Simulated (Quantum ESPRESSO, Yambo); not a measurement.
# TlBr (Pm-3m): G0W0 with Yambo, start to end, part 3 of 3

How does a plane-wave GW calculation on TlBr (Pm-3m) run from the first input to the gap?

Quantum ESPRESSO 7.5 and Yambo 5.3.0; PBE and many-body steps on it, plane waves. Known limits of the many-body steps: not at the basis limit; no spin-orbit coupling; coarse k mesh.

So far. Step 3 (Bands along the symmetry lines): The gap is 1.864 eV, as in the run before at this level. Step 4 (Empty states on the mesh, 4×4×4 mesh, 162 bands): On this mesh the gap is 1.864 eV.

### Step 6. Screening and self-energy, 4×4×4 mesh, 162 bands, screening to 163.3 eV

G0W0 replaces the xc potential by the self-energy, built once from these orbitals. Only a window of levels is corrected, while the sums run over the empty bands that the input names.

This step: G0W0 on PBE, plane waves, norm-conserving pseudopotentials.

gw1.in reads:

```
HF_and_locXC
gw0
dyson
ppa
em1d
rim_cut
RandQpts= 1000000
RandGvec= 1 RL
EXXRLvcs= 76 Ry
VXCRLvcs= 304 Ry
Chimod= "HARTREE"
% BndsRnXp
 1 | 162 |
%
NGsBlkXp= 12 Ry
% LongDrXp
 1 | 1 | 1 |
%
% GbndRnge
 1 | 162 |
%
DysSolver= "n"
ExtendOut
PPAPntXp= 27.21138 eV
% QPkrange
 3 | 3 | 18 | 21 |
 1 | 1 | 18 | 21 |
%
```

Run with:

```sh
$ OMP_NUM_THREADS=1 mpirun -n 4 yambo -F gw1.in -J gw1 -C gw1 > gw1.log
```

Log:

```text
 Yambo, version 5.3.0

 [02] CORE Variables Setup
 =========================

  [... cell, symmetries and grids as in the set-up ...]

  [02.05] Energies & Occupations
  ==============================

  [X] === General ===
  [X] Electronic Temperature                        :  0.000000  0.000000 [eV K]
  [X] Bosonic    Temperature                        :  0.000000  0.000000 [eV K]
  [X] Finite Temperature mode                       : no
  [X] El. density                                   :  0.60275E+24 [cm-3]
  [X] Fermi Level                                   :  7.529349 [eV]

  [X] === Gaps and Widths ===
  [X] Conduction Band Min                           :  1.864467 [eV]
  [X] Valence Band Max                              :  0.000000 [eV]
  [X] Filled Bands                                  :  19
  [X] Empty Bands                                   :   20  162
  [X] Direct Gap                                    :  1.864467 [eV]
  [X] Direct Gap localized at k                     :  3
  [X] Indirect Gap                                  :  1.864467 [eV]
  [X] Indirect Gap between kpts                     :  3  3
  [X] Last valence band width                       :  1.916830 [eV]
  [X] 1st conduction band width                     :  5.155643 [eV]

 [03] Transferred momenta grid and indexing
 ==========================================

 IBZ Q-points                                      :  10
 BZ  Q-points                                      :   64

 K/Q-points units:
 rlu = crystal or reduced units; cc = cartesian coordinates; iku = interal k-units

 Q [ 1]         [rlu]:  0.000000  0.000000  0.000000
 Q [ 2]         [rlu]:  0.000000  0.000000  0.250000
 Q [ 3]         [rlu]:  0.000000  0.000000 -0.500000
 Q [ 4]         [rlu]:  0.000000  0.250000  0.250000
 Q [ 5]         [rlu]:  0.000000  0.250000 -0.500000
 Q [ 6]         [rlu]:  0.000000 -0.500000 -0.500000
 Q [ 7]         [rlu]:  0.250000  0.250000  0.250000
 Q [ 8]         [rlu]:  0.250000  0.250000 -0.500000
 Q [ 9]         [rlu]:  0.250000 -0.500000 -0.500000
 Q [10]         [rlu]: -0.500000 -0.500000 -0.500000

 [04] Coloumb potential Random Integration (RIM)
 ===============================================

  [04.01] RIM initialization
  ==========================

  * Diagonal components only detected *

  8 x (sBL volume)        :  0.072879 [a.u.]
  sBZ random points       :  1000000
  Points outside the sBZ  :   7992674
  RL volume               :  0.583034 [a.u.]
  Integrated volume       :  0.583568 [a.u.]

  [04.02] RIM integrals
  =====================

  Gamma point sphere radius             :  0.075768 [a.u.]
  Points outside the sphere             :   799758
  [Int_sBZ(q=0) 1/q^2]*(Vol_sBZ)^(-1/3) =:  7.677921
                                 should be <:  7.795600

  Summary of Coulomb integrals for non-metallic bands |Q|[au] RIM/Bare

  Q [1] 0.100000E-4 0.984904 * Q [2] 0.208852 1.050352
  Q [4] 0.295361 1.048056 * Q [7] 0.361742 1.034451
  Q [3] 0.417703 1.019613 * Q [5] 0.467007 1.017752
  Q [8] 0.511580 1.015471 * Q [6] 0.590722 1.012155
  Q [9] 0.626555 1.010963 * Q [10] 0.723483 1.008585

 [05] Dipoles
 ============

  [05.01] Setup: observables and procedures
  =========================================

 [06] Dynamic Dielectric Matrix (PPA)
 ====================================

 [WR./gw1//ndb.pp]---------------------------------------------------------------
  Brillouin Zone Q/K grids (IBZ/BZ)                :   10   64   10   64
  RL vectors                                       :   6031 [WF]
  Coulomb cutoff potential                         : none
  Electronic Temperature                           :  0.000000 [K]
  Bosonic    Temperature                           :  0.000000 [K]
  PPA    diel. fun.  energies                      : Perdew, Burke & Ernzerhof(X)+Perdew, Burke & Ernzerhof(C)
  wavefunctions                                    : Perdew, Burke & Ernzerhof(X)+Perdew, Burke & Ernzerhof(C)
  Global Gauge                                     : length
  X matrix size                                    :   341
  X band range                                     :    1  162
  X e/h energy range                               : -1.000000 -1.000000 [eV]
  X Time ordering                                  : R
  X Hxc Kernel                                     : HARTREE
  X Drude frequency                                :  0.000000  0.000000
  X poles                                          :  100.0000 [o/o]
  RL vectors in the sum                            :   6031
  [r,Vnl] included                                 : yes
  Field direction                                  :  0.577350E-5  0.577350E-5  0.577350E-5
  BZ energy Double Grid                            : no
  BZ energy DbGd points                            : 0
  BZ Q point size factor                           : -1.000000
  X Optical Averaged directions                    : none

 [07] Local Exchange-Correlation + Non-Local Fock
 ================================================

 [VXC] Plane waves :   38089
 [EXS] Plane waves :   4801

 QP @ state[ 1 ] K range:  1  1
 QP @ state[ 1 ] b range:  18  21
 QP @ state[ 2 ] K range:  3  3
 QP @ state[ 2 ] b range:  18  21

 [xc] Functional : Perdew, Burke & Ernzerhof(X)+Perdew, Burke & Ernzerhof(C)
 [xc] LIBXC used to calculate xc functional
  PP Number of Atomic Species                      :  2
  NLCC RL compoments                               :   38089
  PP Number of Atomic Species                      :  2
  NLCC RL compoments                               :   38089

 [xc] E_xc :  -27.31938 [Ha]
      E_xc :  -54.63876 [Ry]

  Local XC kind (lXC) : Perdew, Burke & Ernzerhof(X)+Perdew, Burke & Ernzerhof(C)
  Non-Local XC kind (nlXC) : Hartree-Fock

  Corrections @ K [1] :  [eV]
 <18|nlXC|18> = -18.77189 -0.19074E-16 <18|lXC|18> = -13.88546  0.000000
 <19|nlXC|19> = -18.77199 -0.56942E-17 <19|lXC|19> = -13.88546 -0.18882E-15
 <20|nlXC|20> = -4.239406  0.26312E-19 <20|lXC|20> = -8.545526  0.000000
 <21|nlXC|21> = -4.239406 -0.19721E-17 <21|lXC|21> = -8.545525  0.000000

  Corrections @ K [3] :  [eV]
 <18|nlXC|18> = -19.69456  0.75398E-17 <18|lXC|18> = -14.77905 -0.37763E-15
 <19|nlXC|19> = -18.25606 -0.16637E-16 <19|lXC|19> = -14.94127  0.000000
 <20|nlXC|20> = -6.219975 -0.94134E-17 <20|lXC|20> = -9.447303  0.47204E-16
 <21|nlXC|21> = -5.552789  0.21375E-17 <21|lXC|21> = -10.01644 -0.70806E-16

 [08] Dyson equation: Newton solver
 ==================================

  [08.01] G0W0 (W PPA)
  ====================

  [  GW  ] Bands range     :    1  162
  [GW/PPA] G damping       :  0.100000 [eV]

  QP @ state[ 1 ] K range:  1  1
  QP @ state[ 1 ] b range:  18  21
  QP @ state[ 2 ] K range:  3  3
  QP @ state[ 2 ] b range:  18  21

   Sc/G bands                                       :    1  162
   Sc/G damping                                     :  0.100000 ev
   Sc bands terminator                              : no
   Sx RL components                                 :   4801

   QP @ state[ 1 ] K range                          :  1  1
   QP @ state[ 1 ] b range                          :  18  21
   QP @ state[ 2 ] K range                          :  3  3
   QP @ state[ 2 ] b range                          :  18  21
   GF energies kind                                 : Perdew, Burke & Ernzerhof(X)+Perdew, Burke & Ernzerhof(C)
   GF WF`s kind                                     : Perdew, Burke & Ernzerhof(X)+Perdew, Burke & Ernzerhof(C)
   Xs energies kind                                 : Perdew, Burke & Ernzerhof(X)+Perdew, Burke & Ernzerhof(C)
   Xs WF`s kind                                     : Perdew, Burke & Ernzerhof(X)+Perdew, Burke & Ernzerhof(C)

 [11] Game Over & Game summary
```

This step gave:

| Quantity | Value |
| --- | --- |
| G0W0 gap on the points computed | 3.448 eV |
| starting gap on the mesh | 1.864 eV |
| k of the valence top | 0, 0, -0.5 |
| k of the conduction bottom | 0, 0, -0.5 |
| least direct G0W0 gap on the computed points | 3.448 eV |
| Z at the valence top | 0.8088 |
| Z at the conduction bottom | 0.8331 |

The gap on the mesh goes from 1.86 eV to 3.45 eV, a correction of +1.58 eV.

Limits: finite bands, cutoff and mesh; no spin-orbit coupling; coarse k mesh. v1 is the top filled band, c1 the lowest empty one. The levels before and after the correction (eV, zero at the valence-band top of each column):

|  | conduction bottom | valence top |
| --- | --- | --- |
| Kohn-Sham | 1.86 | 0.00 |
| G0W0 | 3.45 | 0.00 |

|  | level | energy (eV) |
| --- | --- | --- |
| Kohn-Sham | (0 0 -0.5) v2 | -0.801 |
| Kohn-Sham | (0 0 -0.5) v1 | 0.000 |
| Kohn-Sham | (0 0 -0.5) c1 | 1.864 |
| Kohn-Sham | (0 0 -0.5) c2 | 5.773 |
| G0W0 | (0 0 -0.5) v2 | -1.139 |
| G0W0 | (0 0 -0.5) v1 | 0.000 |
| G0W0 | (0 0 -0.5) c1 | 3.448 |
| G0W0 | (0 0 -0.5) c2 | 7.784 |

### Step 7. Where the time went

Times are wall times on the hardware named with each run, good to a factor of about two.

| step | time | memory (GiB) |
| --- | --- | --- |
| ground state | 10 s | 0.31 |
| bands along the symmetry lines | 6.4 s | 0.25 |
| empty states on the mesh | 22 s | 0.46 |

### Step 8. Outcome

```yaml
pbe_gap: 1.86 eV, direct
g0w0_gap_on_the_mesh: 3.45 eV
gw_settings: 4×4×4 mesh, 162 bands, screening to 163.3 eV, Godby-Needs plasmon pole
known_limits: not at the basis limit; no spin-orbit coupling; coarse k mesh
```

G0W0 moves the gap on the mesh from 1.86 eV to 3.45 eV (+1.58 eV), with Z of 0.81 and 0.83 at the edges. Only 2 of the mesh's irreducible points were corrected, so a valley elsewhere could overtake. The dearest step here is «screening and self-energy». Bands and cutoff are finite, so the gap is not at the basis limit. The miss can reach some tenths of an eV and take either sign; the mesh is an error of its own. In the G0W0 run levels were corrected at 2 k points alone, so a gap called «on the mesh» is the least over those, and an edge elsewhere would be missed. The 4×4×4 mesh is coarse for this cell, which bears on the long-range parts of exchange and screening. Where an edge is built on 6p states of lead, bismuth or thallium, scalar-relativistic gaps usually stand too wide, by a few tenths to over one eV. The many-body steps are scalar-relativistic: spin-orbit coupling is not in them.

[Paths, hosts, dates, memory and timing lines, banners, echoed tables and standing remarks are left out of the program output.]

[Logs are printed without paths, hosts, clocks, repeated set-up lines and the standing remarks that a program may print on its own settings, such as how far it seeks lower states.]

[Runs of the session that timed out or met a known fault of the program may be left out.]

[Hosts, paths, dates, database ids (printed as entryN), source tags and the programs' standing remarks are cut or masked in the printed files.]
